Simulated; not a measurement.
**Bands by layer and vacuum level of monolayer HfBrN**

Aim: the bands that angle-resolved photoemission would see on monolayer HfBrN, and the vacuum level.

Method: DFT, r2SCAN, plane-wave PAW, default files, scalar-relativistic, in the first sound run; inputs show where later runs differ.

## (1) Set-up

It takes space group Pmmn (No. 59, orthorhombic). The conventional cell has a = 3.561 Å, b = 4.117 Å, c = 8.644 Å, α = 90.00°, β = 90.00°, γ = 90.00°. Nearest to Hf lie 4 N at 2.12 to 2.16 Å and 2 Br at 2.73 Å. Nearest to Br lie 2 Hf at 2.73 Å. N has 4 Hf at 2.12 to 2.16 Å nearest. Farther neighbours and most contacts between anions are not listed.

## (2) The crystal that the slab is cut from

The crystal itself, as given and without relaxation, is the reference for what the surface changes.

Input file input.yaml:

```yaml
crystal:
  lattice:
    - [3.5609, 0.0, 0.0]
    - [0.0, 4.1165, 0.0]
    - [0.0, 0.0, 8.644]
  atoms:
    - { symbol: Hf, position: [0.5, 0.0, 0.9] }
    - { symbol: Hf, position: [0.0, 0.5, 0.1] }
    - { symbol: Br, position: [0.0, 0.0, 0.6607] }
    - { symbol: Br, position: [0.5, 0.5, 0.3393] }
    - { symbol: "N", position: [0.0, 0.0, 0.041] }
    - { symbol: "N", position: [0.5, 0.5, 0.959] }
kpoints:
  mp_grid: { grid: [8, 8, 4] }
scf:
  occupations: { method: fermi_dirac, width: 0.02 }
  n_extra_bands: 12
hamiltonian:
  xc: r2scan
  pseudopotentials: { kind: paw }
output:
  forces: true
  stress: true
  efg: { contact_densities: true }
  dos:
    projected: true
    de: 0.05
    e_range: [-30, 12]
    nscf_kmesh: { grid: [12, 10, 6] }
```

Run with:

```
dft run input.yaml --threads 4 --pin off --max-ram 12288MiB --backend cpu --events-out ev --progress --plain --runs-dir out
```

Numbers of over 12 decimals in the logs are rounded to 6 here.

Output:

```text
scf.n_extra_bands = 12 over 38 filled bands (N_el = 76.0): the run solves 50 bands
Hf: output.efg is read without spin–orbit coupling, which moves field gradients at and beside such atoms by some per cent and up to a factor of two; PAW files take it under magnetization.noncollinear and magnetization.spin_orbit
Engine: dft, x86_64-unknown-linux-gnu
Pseudopotentials: kind: paw
Pseudopotential: Hf, paw, valence charge 26, recommended cutoff 500 eV (meta_gga), Hf.paw
Pseudopotential: Br, paw, valence charge 7, recommended cutoff 500 eV (meta_gga), Br.paw
Pseudopotential: N, paw, valence charge 5, recommended cutoff 500 eV (meta_gga), N.paw
Functional definition: r2SCAN
  parameter k0 = 0.174
  parameter k1 = 0.065
  parameter a1 = 4.9479
  exchange = r2scan_x(k0 = k0, k1 = k1, a1 = a1)
  correlation = r2scan_c
Crystal: 6 atoms, lattice volume = 126.708 Å³
Basis set: ecut = 500 eV, 3229 PW (Γ), exchange–correlation on 108×128×256 points (64 copies of the dense FFT grid, shifted against one another)
Bands: 50, of which v1, the nominal top of the filled ones, is band 38 counted from 1 (37 counted from 0)
Symmetry: 8 space group operations
Space group: Pmmn (ITA 59), of the structure as read, at distance tolerance 5.0e-5 Å
k-points: 75 of 256
Non-local potential: Hf, projectors of the file, l = 0: 3, l = 1: 2, l = 2: 2, l = 3: 3
Non-local potential: Br, projectors of the file, l = 0: 2, l = 1: 2, l = 2: 2
Non-local potential: N, projectors of the file, l = 0: 2, l = 1: 2, l = 2: 1
PAW form: soft (Blöchl's): semilocal exchange-correlation on the pseudo side does not see the compensation charge
PAW frozen core: Hf, regenerated for the run's functional (the file was generated under x = pbe(κ = 0.804, μ = 0.219515), c = pbe(β = 0.066725))
PAW frozen core: Br, regenerated for the run's functional (the file was generated under x = pbe(κ = 0.804, μ = 0.219515), c = pbe(β = 0.066725))
PAW frozen core: N, regenerated for the run's functional (the file was generated under x = pbe(κ = 0.804, μ = 0.219515), c = pbe(β = 0.066725))
PAW one-centre angular grid: Hf, 974 points (default); XC on 160 Gauss nodes
PAW one-centre angular grid: Br, 302 points (default); XC on 160 Gauss nodes
PAW one-centre angular grid: N, 302 points (default); XC on 160 Gauss nodes
Initial density: superposition of atomic densities (neutral atoms: chi_scale 0, normalization atom), corrected by the library's trained network
Initial wavefunctions: pseudopotential atomic-orbital guess
Functional: x = r2scan, c = r2scan; τ floored in thin density (d = 2e-4 eV/Å³)
SCF iter   1: F=—  HF=-37832.828652 eV  |F-HF|=—  |Δ(HF+E_count)|=         —  Δρ=6.33e-3  dr2=4.67e-2  dr2_τ=3.14e-1  ethr=1.77e-3  ⟨swp⟩=6.6  Hψ=14370  notcnv=0  defer=46
preconditioner: auto → Resta (q_TF=auto, 2.505 Å⁻¹)  ε∞=4.1  [insulator: Δε(μ)=2.483 eV  Ē_g=14.631 eV  σ=0.020 eV  W_gap=1.00  n_scr=38 (ndim 8)  ℏωp=25.6 eV  f_vac=0.162  D(μ)=0.00/eV (n_scr^D=0)  ε∞_Penn≈4.1]
SCF iter   2: F=—  HF=-37832.886683 eV  |F-HF|=—  |Δ(HF+E_count)|=   5.80e-2  Δρ=3.56e-3  dr2=1.67e-2  dr2_τ=1.80e-3  ethr=6.15e-5  ⟨swp⟩=2.2  Hψ=7803  notcnv=0  defer=421
SCF iter   3: F=—  HF=-37832.885192 eV  |F-HF|=—  |Δ(HF+E_count)|=   1.49e-3  Δρ=2.21e-3  dr2=3.65e-3  dr2_τ=5.80e-4  ethr=2.20e-5  ⟨swp⟩=2.0  Hψ=5860  notcnv=0  defer=421
SCF iter   4: F=—  HF=-37832.885781 eV  |F-HF|=—  |Δ(HF+E_count)|=   5.89e-4  Δρ=1.05e-3  dr2=1.45e-3  dr2_τ=1.13e-4  ethr=4.81e-6  ⟨swp⟩=2.2  Hψ=5335  notcnv=0  defer=421
SCF iter   5: F=—  HF=-37832.885740 eV  |F-HF|=—  |Δ(HF+E_count)|=   4.09e-5  Δρ=2.19e-4  dr2=5.29e-5  dr2_τ=8.17e-6  ethr=1.91e-6  ⟨swp⟩=2.0  Hψ=5421  notcnv=0  defer=421
SCF iter   6: F=—  HF=-37832.885752 eV  |F-HF|=—  |Δ(HF+E_count)|=   1.16e-5  Δρ=5.15e-5  dr2=3.48e-6  dr2_τ=2.07e-7  ethr=6.96e-8  ⟨swp⟩=2.3  Hψ=5732  notcnv=0  defer=421
SCF iter   7: F=—  HF=-37832.885754 eV  |F-HF|=—  |Δ(HF+E_count)|=   2.07e-6  Δρ=1.05e-5  dr2=2.13e-7  dr2_τ=7.72e-9  ethr=4.58e-9  ⟨swp⟩=2.0  Hψ=5782  notcnv=0  defer=421
SCF iter   8: F=-37832.885754 eV  HF=-37832.885754 eV  |F-HF|=2.31e-9  |Δ(HF+E_count)|=   6.97e-8  Δρ=3.20e-6  dr2=1.81e-8  dr2_τ=1.54e-9  ethr=1.32e-10  ⟨swp⟩=11.1  Hψ=18577  notcnv=0
SCF 1 converged in 8 iterations: F = -37832.885754 eV  dr2 = 1.81e-8
  greatest PAW one-centre occupation: 0.998 electrons in one spin orbital (limit 2), on the Hf atom at site 1 (counted from 0), in its partial waves of l = 3
NSCF: frozen V_eff on 168 k-points
SCF converged after 8 iterations
Free energy (F): -37832.885754 eV
Harris-Foulkes:  -37832.885754 eV  (|F-HF|=2.31e-9)
Internal energy: -37832.885754 eV  (E = F + TS)
E sigma→0 (E₀):  -37832.885754 eV
Fermi energy:    9.667981 eV
--- Per-component energies (eV) ---
  E_band       = -493.943216
  E_kinetic    = 1373.977733
  E_local      = -21886.252535  (includes V_loc(G=0)·N_el)
  E_nonlocal   = -2264.770295
  E_hartree    = 10216.929930
  E_xc         = -1188.457196
  E_vxc        = -985.400773  (∫ρ·V_xc dr)
  E_paw        = -18701.443375  (= ΣΔE_a)
  E_vpaw       = 2784.792060  (= ΣTr[D̂ρ^β])
  E_aug_tail   = 0.000036  (compensation charges beyond the density's cutoff)
  E_vtau       = 49.849605  (kinetic-family band-sum trace: ∫τ·v_τ [+ j·A + Jᵃ·Aᵃ] dr)
  E_ewald      = -5383.137578
  E_core_change = 0.267527  (= ΣΔE_core)
  E_smearing   = -0.000000  (= −TS)
  E_closure    = 0.000000  (closes the sum)
  Σ components = -37832.885754   (vs F -37832.885754, Δ=0.00e0)
--- Forces (eV/Å), atoms counted from 1 ---
  atom   1  Hf     0.00000000     0.00000000     0.22810761
  atom   2  Hf     0.00000000     0.00000000    -0.22810761
  atom   3  Br     0.00000000     0.00000000     0.06161262
  atom   4  Br     0.00000000     0.00000000    -0.06161262
  atom   5  N      0.00000000     0.00000000    -0.49385389
  atom   6  N      0.00000000     0.00000000     0.49385389
  max |Σ_I F_I| component: 5.55e-17 eV/Å
--- Stress (GPa, compression-positive) ---
       -0.915112       0.000000       0.000000
        0.000000       0.612617       0.000000
        0.000000       0.000000      -0.470113
  P = ⅓ Tr σ = -0.2575 GPa (-2.575 kbar)
--- PAW observables at the nuclei: V_zz in 10²¹ V/m², potentials from the cell's mean, atoms counted from 1 ---
  atom   1  Hf V_zz =   +25.249375   η = 0.9437   by run symmetry: allowed
            electrostatic potential = -14174.552448 V   contact ρ = 7525049.835159 e/Å³
  atom   2  Hf V_zz =   +25.249375   η = 0.9437   by run symmetry: allowed
            electrostatic potential = -14174.552448 V   contact ρ = 7525049.835159 e/Å³
  atom   3  Br V_zz =   -11.822044   η = 0.1240   by run symmetry: allowed
            electrostatic potential = -4910.355398 V   contact ρ = 292999.739469 e/Å³
  atom   4  Br V_zz =   -11.822044   η = 0.1240   by run symmetry: allowed
            electrostatic potential = -4910.355398 V   contact ρ = 292999.739469 e/Å³
  atom   5  N  V_zz =    -0.975698   η = 0.5083   by run symmetry: allowed
            electrostatic potential = -516.650690 V   contact ρ = 1411.379926 e/Å³
  atom   6  N  V_zz =    -0.975698   η = 0.5083   by run symmetry: allowed
            electrostatic potential = -516.650690 V   contact ρ = 1411.379926 e/Å³
--- Band table (eV; the first three rows and the last of 75) ---
  k-point 0: bands = [... 34 lower, 6.7049, 6.8068, 7.7416, 8.4294, 10.9118, 11.8337, 12.2628, 13.2247, ... 8 higher]
  k-point 1: bands = [... 34 lower, 6.6827, 6.9110, 7.6751, 8.4236, 10.9119, 11.8233, 12.2706, 13.1395, ... 8 higher]
  k-point 2: bands = [... 34 lower, 6.7193, 7.0275, 7.5903, 8.4177, 10.9121, 11.8276, 12.2644, 13.0670, ... 8 higher]
  k-point 74: bands = [... 34 lower, 6.4766, 6.4766, 6.5390, 6.5390, 12.4494, 12.4494, 12.5075, 12.5075, ... 8 higher]
```

Wall time 21 s (4 threads of Intel Xeon Platinum 8488C (Sapphire Rapids), shared host); peak memory 1.1 GiB; 80 s of CPU time.

In the SCF lines HF is the Harris–Foulkes energy and dr2 the Hartree energy of the density residual, in eV; the loop may stop once dr2 is under the threshold and the program's other checks hold. Hψ counts applications of the Hamiltonian.

This step gave:

- free energy: -37832.8858 eV
- Fermi energy: 9.668 eV
- symmetry operations: 8
- pressure: -0.2575 GPa
- gap on the k-mesh: 2.482 eV
- zero of energy: valence-band maximum
- share of occupied states in no projected shell: 0.003 of the occupied states in the window

The DOS has structure finer than the step of the table below, so its rows give means over 1 eV, whole bins alone (the curve runs from -17.0 to 7.16 eV). Peaks (eV: height): total -11.5: 239; Hf 4f -11.5: 239; Br 4p -3.8: 5.03, -3.1: 3.89, -2.0: 5.44, -1.5: 5.25; N 2p -4.9: 2.14, -3.8: 5.44, -2.0: 1.85, -1.5: 2.71; Hf 5d 3.5: 5.75, 3.7: 5.35, 4.4: 4.95, 5.4: 5.46.

* holds the states left over by the projection beside any projected weight of its own. Table of DOS by E, zero at the valence-band maximum; means over each step; 7 of 9 lines; values in states/eV/cell:

| E (eV) | total | Hf 4f | Br 4p | N 2p | Hf 5d | Hf 6s | Hf 6p* |
| --- | --- | --- | --- | --- | --- | --- | --- |
| -16 | 0.0380 | 0 | 7.9e-5 | 6.9e-5 | 1.3e-4 | 0.0117 | 1.6e-4 |
| -15 | 4.26 | 0.0134 | 0.0167 | 0.00795 | 0.262 | 0.323 | 0.0195 |
| -14 | 3.63 | 0.171 | 0.00236 | 0.0132 | 0.616 | 0.159 | 0.0965 |
| -13 | 0.0800 | 0.00522 | 5.7e-5 | 1.3e-4 | 0.0106 | 7.7e-4 | 0.00310 |
| -12 | 17.0 | 17.0 | 0.00324 | 0.0309 | 0.00681 | 0.00453 | 0.00159 |
| -11 | 11.0 | 10.8 | 0.00261 | 0.0225 | 0.0376 | 0.0116 | 0.00598 |
| -10 | 0 | 0 | 0 | 0 | 0 | 0 | 0 |
| -9 | 0 | 0 | 0 | 0 | 0 | 0 | 0 |
| -8 | 0 | 0 | 0 | 0 | 0 | 0 | 0 |
| -7 | 0 | 0 | 0 | 0 | 0 | 0 | 0 |
| -6 | 0.00193 | 0 | 2.0e-4 | 9.7e-4 | 4.9e-4 | 2.4e-4 | 2.4e-5 |
| -5 | 2.21 | 0.00662 | 0.392 | 1.02 | 0.522 | 0.214 | 0.0259 |
| -4 | 6.13 | 0.00794 | 2.23 | 2.17 | 1.41 | 0.133 | 0.103 |
| -3 | 5.98 | 0.00979 | 2.95 | 1.61 | 1.19 | 0.0700 | 0.0778 |
| -2 | 6.24 | 0.0129 | 4.01 | 1.50 | 0.561 | 0.0354 | 0.0749 |
| -1 | 3.29 | 0.0158 | 1.08 | 1.86 | 0.222 | 0.0275 | 0.0627 |
| 0 | 0.149 | 0.00118 | 0.00487 | 0.125 | 0.0126 | 1.8e-4 | 0.00414 |
| 1 | 0 | 0 | 0 | 0 | 0 | 0 | 0 |
| 2 | 0.00294 | 0 | 7.3e-6 | 6.2e-5 | 0.00284 | 0 | 2.5e-5 |
| 3 | 1.35 | 8.9e-4 | 0.0598 | 0.146 | 1.07 | 0.0175 | 0.0401 |
| 4 | 5.28 | 0.00249 | 0.323 | 0.531 | 4.01 | 0.142 | 0.207 |
| 5 | 4.86 | 0.00138 | 0.236 | 0.319 | 3.80 | 0.227 | 0.224 |
| 6 | 2.08 | 3.6e-4 | 0.138 | 0.165 | 1.07 | 0.166 | 0.380 |

The spectra weight each projected shell by its atomic cross section (Dirac–Hartree–Slater) and angular factor, for linear light with the analyser at 0° from the polarisation. Broadening, on top of any smearing of the DOS itself: a Gaussian of 0.45 eV and a Lorentzian of 0.05 eV plus 0.08 times the binding energy (full widths), Fermi edge at 20 K. Curves are cut 10 eV under the photon energy, above any shell that the free atom's threshold puts out of reach, or at the lower edge of the window: 10.5 eV at 21.2 eV, 17.1 eV at 60 eV, 17.1 eV at 1486.7 eV and 17.1 eV at 5414.7 eV. Dipole terms alone, which is rough above 3 keV; no background, satellites or final-state effects.

Share of each shell in the spectrum's area (%), by photon energy:

| shell | 21.2 eV | 60 eV | 1486.7 eV | 5414.7 eV |
| --- | --- | --- | --- | --- |
| Hf 5d | 14.8 | 11.8 | 2.4 | 8.0 |
| Hf 4f | 0.0 | 30.5 | 88.3 | 55.9 |
| Br 4s | 0.0 | 3.2 | 2.9 | 18.7 |
| Br 4p | 53.9 | 2.3 | 5.1 | 13.8 |
| N 2s | 0.0 | 11.6 | 1.1 | 2.1 |
| N 2p | 31.2 | 40.4 | 0.1 | 0.0 |

Cross sections used, in Mb an electron:

| shell | 21.2 eV | 60 eV | 1486.7 eV | 5414.7 eV |
| --- | --- | --- | --- | --- |
| Hf 5d | 4.4 | 0.33 | 1.0e-3 | 4.1e-5 |
| Hf 4f | - | 0.17 | 0.0073 | 6.2e-5 |
| Br 4s | - | 0.093 | 0.0013 | 9.5e-5 |
| Br 4p | 3.2 | 0.057 | 8.7e-4 | 3.2e-5 |
| N 2s | - | 0.42 | 5.8e-4 | 1.4e-5 |
| N 2p | 3.1 | 0.61 | 2.8e-5 | 1.8e-7 |

[end of part 1 of 4]

[Logs are printed without paths, hosts, clocks, repeated set-up lines and the standing remarks that a program may print on its own settings, such as how far it seeks lower states.]

[Hosts, paths, dates, database ids (printed as entryN), source tags and the programs' standing remarks are cut or masked in the printed files.]

[Maps of the electrostatic potential energy from the program leave out the sawtooth potential of an applied field or a dipole correction, so their vacuum need not be flat; work functions include it.]
